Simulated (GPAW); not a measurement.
# F K ELNES/XANES of BaF2 (Frankdicksonite, Fm-3m) from DFT, part 2 of 2

Aim: the near-edge shape at the F K edge of BaF2 (Frankdicksonite, Fm-3m), and what the core hole does to it.

GPAW 26.7.0; X-ray absorption from dipole matrix elements to empty bands, plane-wave PAW PBE.

So far. Step 2 (The field without a hole): The mesh shows a gap of 6.80 eV, so the hole is first treated in a charged cell, without the excited electron. Step 3 (Spectrum without a core hole, F atom 2): Main maxima below 24 eV (height): 1.0 eV (1.41), 3.0 eV (1.31), 4.8 eV (2.79), 7.6 eV (1.20), 14.1 eV (1.05) and 18.7 eV (1.26). A K edge sees empty p states on the absorber.

## (5) Spectrum with FCH, F atom 2

The holes are 7.6 Å apart. In GPAW the data set carries the hole's charge, so charge=0 means a charged cell and charge=-1 a neutral one. The excited electron is left out and a uniform background balances the charge. After the field has converged, empty bands are computed with the density fixed and the dipole matrix elements are summed.

xas.py

```python
import numpy as np
from ase import Atoms
from ase.parallel import parprint, paropen
from gpaw import GPAW, PW, FermiDirac, Mixer, MixerDif, setup_paths
from gpaw.test import gen
setup_paths.insert(0, '.')
gen('F', name='fch1s', xcname='PBE', corehole=(1, 0, 1), write_xml=True)
from gpaw.mpi import world
world.barrier()

atoms = Atoms('Ba6F12',
    cell=[[3.10005, 6.2001, 3.10005],
     [3.10005, -6.2001, 3.10005],
     [3.10005, -3.10005, -6.2001]],
    scaled_positions=[[0, 0, 0],
     [0.66666667, 0, 0.33333333],
     [0.5, 0.5, 0],
     [0.33333333, 0, 0.66666667],
     [0.16666667, 0.5, 0.33333333],
     [0.83333333, 0.5, 0.66666667],
     [0.125, 0.375, 0],
     [0.79166667, 0.375, 0.33333333],
     [0.625, 0.875, 0],
     [0.45833333, 0.375, 0.66666667],
     [0.29166667, 0.875, 0.33333333],
     [0.95833333, 0.875, 0.66666667],
     [0.375, 0.125, 0],
     [0.04166667, 0.125, 0.33333333],
     [0.875, 0.625, 0],
     [0.70833333, 0.125, 0.66666667],
     [0.54166667, 0.625, 0.33333333],
     [0.20833333, 0.625, 0.66666667]],
    pbc=True)
atoms.calc = calc = GPAW(legacy_gpaw=True, mode=PW(500), xc='PBE', setups={6: 'fch1s'},
    kpts={'size': (2, 2, 2), 'gamma': True}, occupations=FermiDirac(0.02),
    charge=0, mixer=Mixer(0.1, 5, 50), maxiter=150,
    convergence={'density': 0.0001}, txt='scf.txt')
energy = atoms.get_potential_energy() + calc.get_reference_energy()
ef = calc.get_fermi_level()
out = dict(energy=energy, fermi=ef, forces=atoms.get_forces().tolist())
parprint(f'all-electron energy {energy:.4f} eV, Fermi level {ef:.4f} eV')
ev = np.array([[calc.get_eigenvalues(k, s) for k in range(len(calc.get_ibz_k_points()))] for s in range(calc.get_number_of_spins())])
out['homo'], out['lumo'], out['counts'] = ev[ev < ef].max(), ev[ev > ef].min(), sorted(set((ev < ef).sum((0, 2)).tolist()))
out['filled'] = (ev[:, 0] < ef).sum(1).tolist()

from ase.units import Ha
from gpaw.xas import dipole_matrix_elements
nb = int(calc.get_number_of_electrons() / 2) + 215
top, nb = nb, nb + 8 + nb // 12
nscf = calc.fixed_density(kpts={'size': (3, 2, 3), 'gamma': True}, nbands=nb,
    convergence={'bands': top, 'eigenstates': 1e-5}, maxiter=60, txt='nscf.txt')
cell = atoms.cell.array
ops = [cell.T @ U.T @ np.linalg.inv(cell.T) for U in nscf.wfs.kd.symmetry.op_scc]
filled = [72]  # bands filled in the ground state, by spin
E = np.arange(-6, 34, 0.1)
fwhm = np.interp(E, [4, 25], [0.9, 3.5])
Y, X, zero, highest = 0, 0, 1e9, 1e9
for spin in range(nscf.get_number_of_spins()):
    wfs = nscf.wfs
    A = dipole_matrix_elements(wfs.setups[6])
    eps = np.zeros((wfs.kd.nibzkpts, nb))
    d = np.zeros((3, A.shape[1], wfs.kd.nibzkpts, nb), complex)
    for kpt in wfs.kpt_u:
        if kpt.s == spin and 6 in kpt.P_ani:
            eps[kpt.k] = kpt.eps_n * Ha
            d[:, :, kpt.k] = (kpt.weight * wfs.nspins / 2) ** 0.5 * np.inner(A, kpt.P_ani[6])
    world.sum(eps)
    world.sum(d)
    T = np.einsum('amkn,bmkn->abkn', d, d.conj()).real
    T = sum(np.einsum('ai,ijkn,bj->abkn', R, T, R) for R in ops) / len(ops)
    empty = np.ones_like(eps, bool) & (np.arange(nb) >= filled[spin])
    zero, highest = min(zero, eps[empty].min()), min(highest, eps[:, top - 1].min())
    lines = [(eps, T, empty)] if spin == 0 else lines + [(eps, T, empty)]
for eps, T, empty in lines:
    f = np.einsum('aakn->akn', T).reshape(3, -1)
    x = eps.ravel() - zero
    w = np.interp(x, E, fwhm) / 2.35482
    g = np.exp(-0.5 * ((E[:, None] - x) / w) ** 2) / (w * (2 * np.pi) ** 0.5)
    Y = Y + (f * empty.ravel()) @ g.T
    X = X + (f * ~empty.ravel()) @ g.T
out.update(E=E.round(2).tolist(), xas=Y.tolist(), xes=X.tolist(), zero=zero, valid=highest - zero, nk=len(eps), nb=nb)
for i in range(0, len(E), 10):
    parprint(f'{E[i]:7.2f}', *(f'{v:10.3e}' for v in Y[:, i]))
import json
with paropen('out.json', 'w') as f:
    json.dump(out, f)
```

The run is started by

```bash
$ OMP_NUM_THREADS=1 mpirun -n 4 gpaw python xas.py
```

Numbers of over 12 decimals in the logs are rounded to 6 here.

Log:

```text
Input parameters:
  convergence: {density: 0.0001}
  kpts: {gamma: True,
         size: (2, 2, 2)}
  maxiter: 150
  mixer: {backend: pulay,
          beta: 0.1,
          method: separate,
          nmaxold: 5,
          weight: 50}
  mode: {ecut: 500.0,
         name: pw}
  occupations: {fixmagmom: False,
                name: fermi-dirac,
                width: 0.02}
  setups: {6: fch1s}
  xc: PBE

Initialize ...

[... PAW data sets ...]

Reference energy: -1359527.979678  # eV

Spin-paired calculation

[... convergence settings ...]
Symmetries present (total): 2
  [... symmetry matrices ...]

8 k-points: 2 x 2 x 2 Monkhorst-Pack grid + [1/4,1/4,1/4]
6 k-points in the irreducible part of the Brillouin zone
       k-points in crystal coordinates                weights
   0:     0.00000000    0.00000000    0.00000000          1/8
   1:     0.00000000    0.00000000    0.50000000          1/8
   2:     0.00000000    0.50000000    0.00000000          1/8
   3:     0.00000000    0.50000000    0.50000000          1/8
   4:     0.50000000    0.00000000    0.50000000          2/8
   5:     0.50000000    0.50000000    0.50000000          2/8

Wave functions: Plane wave expansion
  Cutoff energy: 500.000 eV
  Number of coefficients (min, max): 9029, 9094
  Pulay-stress correction: 0.000000 eV/Ang^3 (de/decut=0.000000)
  Using FFTW library
  Wavefunction extrapolation:
    Improved wavefunction reuse through dual PAW basis

Occupation numbers: Fermi-Dirac:
  width: 0.0200  # eV

Eigensolver
   Davidson(niter=2)

Densities:
  Coarse grid: 40*40*40 grid
  Fine grid: 80*80*80 grid
  Total Charge: 1.000000

Density mixing:
  Method: separate
  Backend: pulay
  Linear mixing parameter: 0.1
  old densities: 5
  Width of damping distribution: 1.1
  Damping of long wavelength oscillations: 50

[... Hamiltonian set-up ...]
Number of atoms: 18
Number of atomic orbitals: 78
Number of bands in calculation: 78
Number of valence electrons: 144
Bands to converge: occupied

... initialized

Initializing position-dependent things.

Density initialized from atomic densities
Creating initial wave functions:
  78 bands from LCAO basis set

                      F

                    F
                  Ba
               F      F
                   Ba
             F      F       F
          Ba             Ba
                   F  F
                Ba
             F      F
                  Ba
                   F

Atomic positions and initial magnetic moments

Positions:
   0 Ba     0.000000    0.000000    0.000000    ( 0.0000,  0.0000,  0.0000)
   1 Ba     3.100050    3.100050    0.000000    ( 0.0000,  0.0000,  0.0000)
   2 Ba     3.100050    0.000000    3.100050    ( 0.0000,  0.0000,  0.0000)
   3 Ba     3.100050   -0.000000   -3.100050    ( 0.0000,  0.0000,  0.0000)
   4 Ba     3.100050   -3.100050    0.000000    ( 0.0000,  0.0000,  0.0000)
   5 Ba     6.200100   -0.000000   -0.000000    ( 0.0000,  0.0000,  0.0000)
   6 F      1.550025   -1.550025    1.550025    ( 0.0000,  0.0000,  0.0000)
[...]
15 F      4.650075    1.550025   -1.550025    ( 0.0000,  0.0000,  0.0000)
  16 F      4.650075   -1.550025    1.550025    ( 0.0000,  0.0000,  0.0000)
  17 F      4.650075   -4.650075   -1.550025    ( 0.0000,  0.0000,  0.0000)

Unit cell:
           periodic     x           y           z      points  spacing
  1. axis:    yes    3.100050    6.200100    3.100050    40     0.1572
  2. axis:    yes    3.100050   -6.200100    3.100050    40     0.1790
  3. axis:    yes    3.100050   -3.100050   -6.200100    40     0.1644

  Lengths:   7.593541   7.593541   7.593541
  Angles:   80.405932 120.000000 109.471221

Effective grid spacing dv^(1/3) = 0.1774

iter:   1  -131.491810
iter:   2  -127.053621   -0.87  -1.08
iter:   3  -122.026227   -0.38  -1.17
iter:   4  -122.037412   -1.30  -1.41
iter:   5  -122.193307   -1.30  -1.61
iter:   6  -122.055756   -1.98  -2.04
iter:   7  -122.004059   -2.65  -2.30
iter:   8  -121.994125c  -2.62  -2.52
iter:   9  -121.993415c  -3.14  -2.76
iter:  10  -121.989443c  -3.90  -2.88
iter:  11  -121.989960c  -3.95  -3.32
iter:  12  -121.989433c  -4.61  -3.32
iter:  13  -121.989423c  -5.99  -3.72
iter:  14  -121.989406c  -5.78  -3.81
iter:  15  -121.989401c  -6.18  -4.17c
iter:  16  -121.989398c  -7.39  -4.33c
iter:  17  -121.989398c  -7.49c -4.43c

Converged after 17 iterations.

Dipole moment: (-0.575490, -0.739674, -0.575490) |e|*Ang

Energy contributions relative to reference atoms: (reference = -1359527.979678)

Kinetic:       +113.843237
Potential:     -127.122276
External:        +0.000000
XC:            -111.257806
Entropy (-ST):   -0.000000
Local:           +2.547448
SIC:             +0.000000
--------------------------
Free energy:   -121.989398
Extrapolated:  -121.989398

Showing only first 2 kpts
 Kpt  Band  Eigenvalues  Occupancy
  0    70      2.09202    2.00000
  0    71      2.09295    2.00000
  0    72      8.41564    0.00000
  0    73      9.31839    0.00000

  1    70      2.09421    2.00000
  1    71      2.13326    2.00000
  1    72      8.96592    0.00000
[...]
Fermi level: 3.70631

Gap: 6.282 eV
Transition (v -> c):
  (s=0, k=1, n=71, [0.00, 0.00, 0.50]) -> (s=0, k=0, n=72, [0.00, 0.00, 0.00])
Direct/indirect transitions are different
Direct gap: 6.323 eV
Transition at: (s=0, k=0, n=71, [0.00, 0.00, 0.00])

Forces in eV/Ang:
  0 Ba   -0.99726    0.95388   -0.99726
  1 Ba    0.00355    0.03894   -0.03998
  2 Ba    1.00234    0.95763    1.00234
  3 Ba   -0.03998    0.03894    0.00355
  4 Ba    1.05134   -0.99976   -1.01166
  5 Ba   -1.01166   -0.99976    1.05134
  6 F     0.00022    0.00172    0.00022
[...]
15 F     0.56271   -0.02786    0.02603
 16 F    -0.42063    0.15061   -0.15059
 17 F    -0.15059    0.15061   -0.42063
Scalar-relativistic atomic PBE calculation for F (Fluorine, Z=9)
Core hole in 1s state (1s occupation: 1.0)
300 radial gridpoints.
|------------------------------------------------|
|------------------------------------------------|
[... the atom generator's iteration count ...]

Energy contributions:
-------------------------
Kinetic:      +73.588488
XC:            -7.935782
Potential:   -139.373169
-------------------------
Total:        -73.720463

state      eigenvalue         ekin         rmax
-----------------------------------------------
1s^1.0 :   -27.692732    39.310127        0.112
2s^2.0 :    -1.892673     5.152084        0.708
2p^5.0 :    -1.207400     4.794839        0.607
-----------------------------------------------
(units: Bohr and Hartree)

Generating PAW setup
Kinetic energy of the core from tauc = 39.350845
Cutoffs:
rc(s)=1.200
rc(p)=1.200
rc(d)=1.200
rc(vbar)=1.080
rc(comp)=1.200
rc(nct)=1.200

Kinetic energy of the core states: 39.310127
Charge: 1.0
Core electrons: 1.0
Valence electrons: 7.0
Pseudo-core charge: 0.000097
Shape function alpha=6.944
Pseudo-electron charge 5.400158
state    eigenvalue         norm
--------------------------------
2s(2) :    -1.892673     1.038845
*s    :    -0.892673
2p(5) :    -1.207400     0.664474
*p    :    -0.207400
*d    :     0.000000
--------------------------------

Diagonalizing with gridspacing h=0.050

state   all-electron     PAW
-------------------------------
2s:      -1.892673    -1.894840
2p:      -1.207400    -1.210195
*d:                   -0.059772
*f:                   -0.013415
-------------------------------
all-electron energy -1359649.9691 eV, Fermi level 3.7063 eV
[...]
31.00  3.402e-05  3.396e-05  3.402e-05
  32.00  2.773e-05  2.724e-05  2.773e-05
  33.00  2.327e-05  2.250e-05  2.327e-05
```

The job ended after 4.3 min (4 MPI ranks of Arm Neoverse V2, shared host; peak memory 0.6 GiB).

The F K spectrum, F atom 2, full core hole (charged cell) (energy from the lowest empty level; intensity scaled to a mean of 1 over the first 20 eV):

| E (eV) | intensity |
| --- | --- |
| -2.00 | 0.00 |
| -1.25 | 0.00 |
| -0.50 | 0.01 |
| 0.25 | 0.61 |
| 1.00 | 1.97 |
| 1.75 | 0.54 |
| 2.50 | 1.11 |
| 3.25 | 1.73 |
| 4.00 | 2.07 |
| 4.75 | 1.64 |
| 5.50 | 0.37 |
| 6.25 | 0.42 |
| 7.00 | 0.80 |
| 7.75 | 0.91 |
| 8.50 | 0.80 |
| 9.25 | 0.74 |
| 10.00 | 0.71 |
| 10.75 | 0.75 |
| 11.50 | 0.68 |
| 12.25 | 0.68 |
| 13.00 | 0.82 |
| 13.75 | 0.98 |
| 14.50 | 1.08 |
| 15.25 | 1.07 |
| 16.00 | 1.01 |
| 16.75 | 1.04 |
| 17.50 | 1.17 |
| 18.25 | 1.20 |
| 19.00 | 1.04 |
| 19.75 | 0.80 |
| 20.50 | 0.63 |
| 21.25 | 0.60 |
| 22.00 | 0.70 |
| 22.75 | 0.87 |
| 23.50 | 1.04 |
| 24.25 | 1.15 |
| 25.00 | 1.15 |
| 25.75 | 1.08 |
| 26.50 | 1.02 |
| 27.25 | 1.03 |
| 28.00 | 1.11 |
| 28.75 | 1.21 |
| 29.50 | 1.25 |
| 30.25 | 1.19 |
| 31.00 | 1.05 |

Main maxima below 24 eV (height): 0.9 eV (2.01), 4.3 eV (2.29), 7.5 eV (0.93), 10.7 eV (0.75), 14.8 eV (1.09) and 18.0 eV (1.21). 

The hole costs E(hole) − E(ground) = 686.89 eV, and the lowest empty level of the hole cell on the spectrum's mesh lies at 8.42 eV, which puts the zero at 695.30 eV. One term is added: -9.97 eV, since the hole is spin-paired here and a spin-polarised one costs that much less in the free atom (computed apart). The photon energy is then 685.33 eV. The functional and the charged cell's background leave an error of a few eV in such absolute values.

## (6) Excitation energy, F atom 2

With the excited electron kept in the cell the system stays neutral, and the energy difference is an excitation energy by itself. In a small cell that electron takes up a good share of the lowest empty band, or all of one, which shifts the value from the true onset.

Changed against the first core-hole run: core hole to XCH, with the smearing that suits a partly filled band.

scf.py

```python
import numpy as np
from ase import Atoms
from ase.parallel import parprint, paropen
from gpaw import GPAW, PW, FermiDirac, Mixer, MixerDif, setup_paths
from gpaw.test import gen
setup_paths.insert(0, '.')
gen('F', name='fch1s', xcname='PBE', corehole=(1, 0, 1), write_xml=True)
from gpaw.mpi import world
world.barrier()

atoms = Atoms('Ba6F12',
    cell=[[3.10005, 6.2001, 3.10005],
     [3.10005, -6.2001, 3.10005],
     [3.10005, -3.10005, -6.2001]],
    scaled_positions=[[0, 0, 0],
     [0.66666667, 0, 0.33333333],
     [0.5, 0.5, 0],
     [0.33333333, 0, 0.66666667],
     [0.16666667, 0.5, 0.33333333],
     [0.83333333, 0.5, 0.66666667],
     [0.125, 0.375, 0],
     [0.79166667, 0.375, 0.33333333],
     [0.625, 0.875, 0],
     [0.45833333, 0.375, 0.66666667],
     [0.29166667, 0.875, 0.33333333],
     [0.95833333, 0.875, 0.66666667],
     [0.375, 0.125, 0],
     [0.04166667, 0.125, 0.33333333],
     [0.875, 0.625, 0],
     [0.70833333, 0.125, 0.66666667],
     [0.54166667, 0.625, 0.33333333],
     [0.20833333, 0.625, 0.66666667]],
    pbc=True)
atoms.calc = calc = GPAW(legacy_gpaw=True, mode=PW(500), xc='PBE', setups={6: 'fch1s'},
    kpts={'size': (2, 2, 2), 'gamma': True}, occupations=FermiDirac(0.04),
    charge=-1, mixer=Mixer(0.1, 5, 50), maxiter=150,
    convergence={'density': 0.0001}, txt='scf.txt')
energy = atoms.get_potential_energy() + calc.get_reference_energy()
ef = calc.get_fermi_level()
out = dict(energy=energy, fermi=ef, forces=atoms.get_forces().tolist())
parprint(f'all-electron energy {energy:.4f} eV, Fermi level {ef:.4f} eV')
ev = np.array([[calc.get_eigenvalues(k, s) for k in range(len(calc.get_ibz_k_points()))] for s in range(calc.get_number_of_spins())])
out['homo'], out['lumo'], out['counts'] = ev[ev < ef].max(), ev[ev > ef].min(), sorted(set((ev < ef).sum((0, 2)).tolist()))
out['filled'] = (ev[:, 0] < ef).sum(1).tolist()
import json
with paropen('out.json', 'w') as f:
    json.dump(out, f)
```

The run is started by

```bash
$ OMP_NUM_THREADS=1 mpirun -n 4 gpaw python scf.py
```

Log:

```text
Input parameters:
  charge: -1
  convergence: {density: 0.0001}
  kpts: {gamma: True,
         size: (2, 2, 2)}
  maxiter: 150
  mixer: {backend: pulay,
          beta: 0.1,
          method: separate,
          nmaxold: 5,
          weight: 50}
  mode: {ecut: 500.0,
         name: pw}
  occupations: {fixmagmom: False,
                name: fermi-dirac,
                width: 0.04}
  setups: {6: fch1s}
  xc: PBE

[...]
2s(2) :    -1.892673     1.038845
*s    :    -0.892673
2p(5) :    -1.207400     0.664474
*p    :    -0.207400
*d    :     0.000000
--------------------------------

Diagonalizing with gridspacing h=0.050

state   all-electron     PAW
-------------------------------
2s:      -1.892673    -1.894840
2p:      -1.207400    -1.210195
*d:                   -0.059772
*f:                   -0.013415
-------------------------------
all-electron energy -1359641.2479 eV, Fermi level 8.8556 eV
[key lines of the parts left out:]
Converged after 23 iterations.
Dipole moment: (-0.473840, -0.660456, -0.473840) |e|*Ang
Free energy:   -113.275068
Fermi level: 8.85564
```

It took 51 s on 4 MPI ranks; peak memory 0.29 GiB; 3.4 min of CPU time.

The total-energy difference is 695.61 eV. With the free-atom term of -9.97 eV for this edge, the photon energy is 685.64 eV.

## (7) With and without the hole

Both curves are counted from their own zero, so only the shift of weight within the empty states shows.

| E (eV) | no hole | FCH |
| --- | --- | --- |
| -2.0 | 0.00 | 0.00 |
| -1.0 | 0.00 | 0.00 |
| 0.0 | 0.10 | 0.20 |
| 1.0 | 1.41 | 1.97 |
| 2.0 | 0.50 | 0.50 |
| 3.0 | 1.31 | 1.66 |
| 4.0 | 1.19 | 2.07 |
| 5.0 | 2.63 | 1.02 |
| 6.0 | 0.75 | 0.34 |
| 7.0 | 0.93 | 0.80 |
| 8.0 | 1.14 | 0.87 |
| 9.0 | 0.81 | 0.76 |
| 10.0 | 0.84 | 0.71 |
| 11.0 | 0.65 | 0.74 |
| 12.0 | 0.62 | 0.66 |
| 13.0 | 0.86 | 0.82 |
| 14.0 | 1.05 | 1.02 |
| 15.0 | 0.88 | 1.09 |
| 16.0 | 0.68 | 1.01 |
| 17.0 | 0.82 | 1.08 |
| 18.0 | 1.16 | 1.21 |
| 19.0 | 1.24 | 1.04 |
| 20.0 | 0.92 | 0.73 |
| 21.0 | 0.61 | 0.60 |
| 22.0 | 0.51 | 0.70 |
| 23.0 | 0.58 | 0.93 |
| 24.0 | 0.76 | 1.13 |
| 25.0 | 0.92 | 1.15 |
| 26.0 | 0.96 | 1.05 |
| 27.0 | 0.91 | 1.02 |
| 28.0 | 0.93 | 1.11 |
| 29.0 | 1.06 | 1.23 |
| 30.0 | 1.19 | 1.22 |
| 31.0 | 1.16 | 1.05 |

With each curve scaled to its own mean, the area from −2 to 6 eV with the hole is 7.6 against 7.5, and the centre of weight from −1 to 20 eV moves by -0.1 eV (first and strongest maxima below 20 eV: 1.0 eV (1.41), 3.0 eV (1.31) and 4.8 eV (2.79) without the hole, 0.9 eV (2.01), 4.3 eV (2.29) and 18.0 eV (1.21) with it); the shape changes all the same, by 38 % r.m.s.

## (8) Runs not followed above

These runs aren't followed: redraws of a spectrum that repeat one shown, runs with a planted fault or a state judged unsound, or a program's part that gave no sound spectrum.

| program | step | status | elapsed |
| --- | --- | --- | --- |
| GPAW | spectrum with FCH | converged | 4.3 min |

## (9) Summary of results

```
absorber and edge                               : F K, atom 2 of the ground-state input (counted from 1)
surroundings                                    : 4 Ba at 2.68 Å (tetrahedral, site symmetry -43m)
highest intensity below 16 eV                   : 4.3 eV above the zero, height 2.29
photon energy of the zero, with the added terms : 685.3 eV (raw 695.3 eV; uncertain by a few eV)
```

The F K edge of atom 2, with 4 Ba at 2.68 Å (tetrahedral, site symmetry -43m), has its highest intensity of the first 16 eV at 4.3 eV above the zero, near 690 eV in photon energy (uncertain by a few eV), 2.3 times the mean level of the first 20 eV (Gaussian full width 0.9 eV up to 4 eV, rising linearly to 3.5 eV at 25 eV). With each curve scaled to its own mean, the area from −2 to 6 eV with the hole is 7.6 against 7.5, and the centre of weight from −1 to 20 eV moves by -0.1 eV (first and strongest maxima below 20 eV: 1.0 eV (1.41), 3.0 eV (1.31) and 4.8 eV (2.79) without the hole, 0.9 eV (2.01), 4.3 eV (2.29) and 18.0 eV (1.21) with it); the shape changes all the same, by 38 % r.m.s. The neutral-cell energy lies +0.3 eV from the charged-cell zero, a gap made of the charged-cell error and of where the added electron settles. 1 further run of this session is left out of this account as redundant. The mesh is coarse (0.44 Å⁻¹ between points), so small maxima may be mesh ripples. The structure is a published determination, not relaxed.

[Banner, clock and machine lines of the logs are left out without a mark of their own.]

[Logs are printed without paths, hosts, clocks, repeated set-up lines and the standing remarks that a program may print on its own settings, such as how far it seeks lower states.]

[Hosts, paths, dates, database ids (printed as entryN), source tags and the programs' standing remarks are cut or masked in the printed files.]

[Lists of maxima count a maximum above −3 eV only where it reaches 4 % of the highest in the window and stands out from its surroundings by 2 % of it (1.5 % where it reaches 55 %); shoulders and weaker maxima are passed over, and of the rest the first, up to two pre-edge ones and the few strongest are named.]
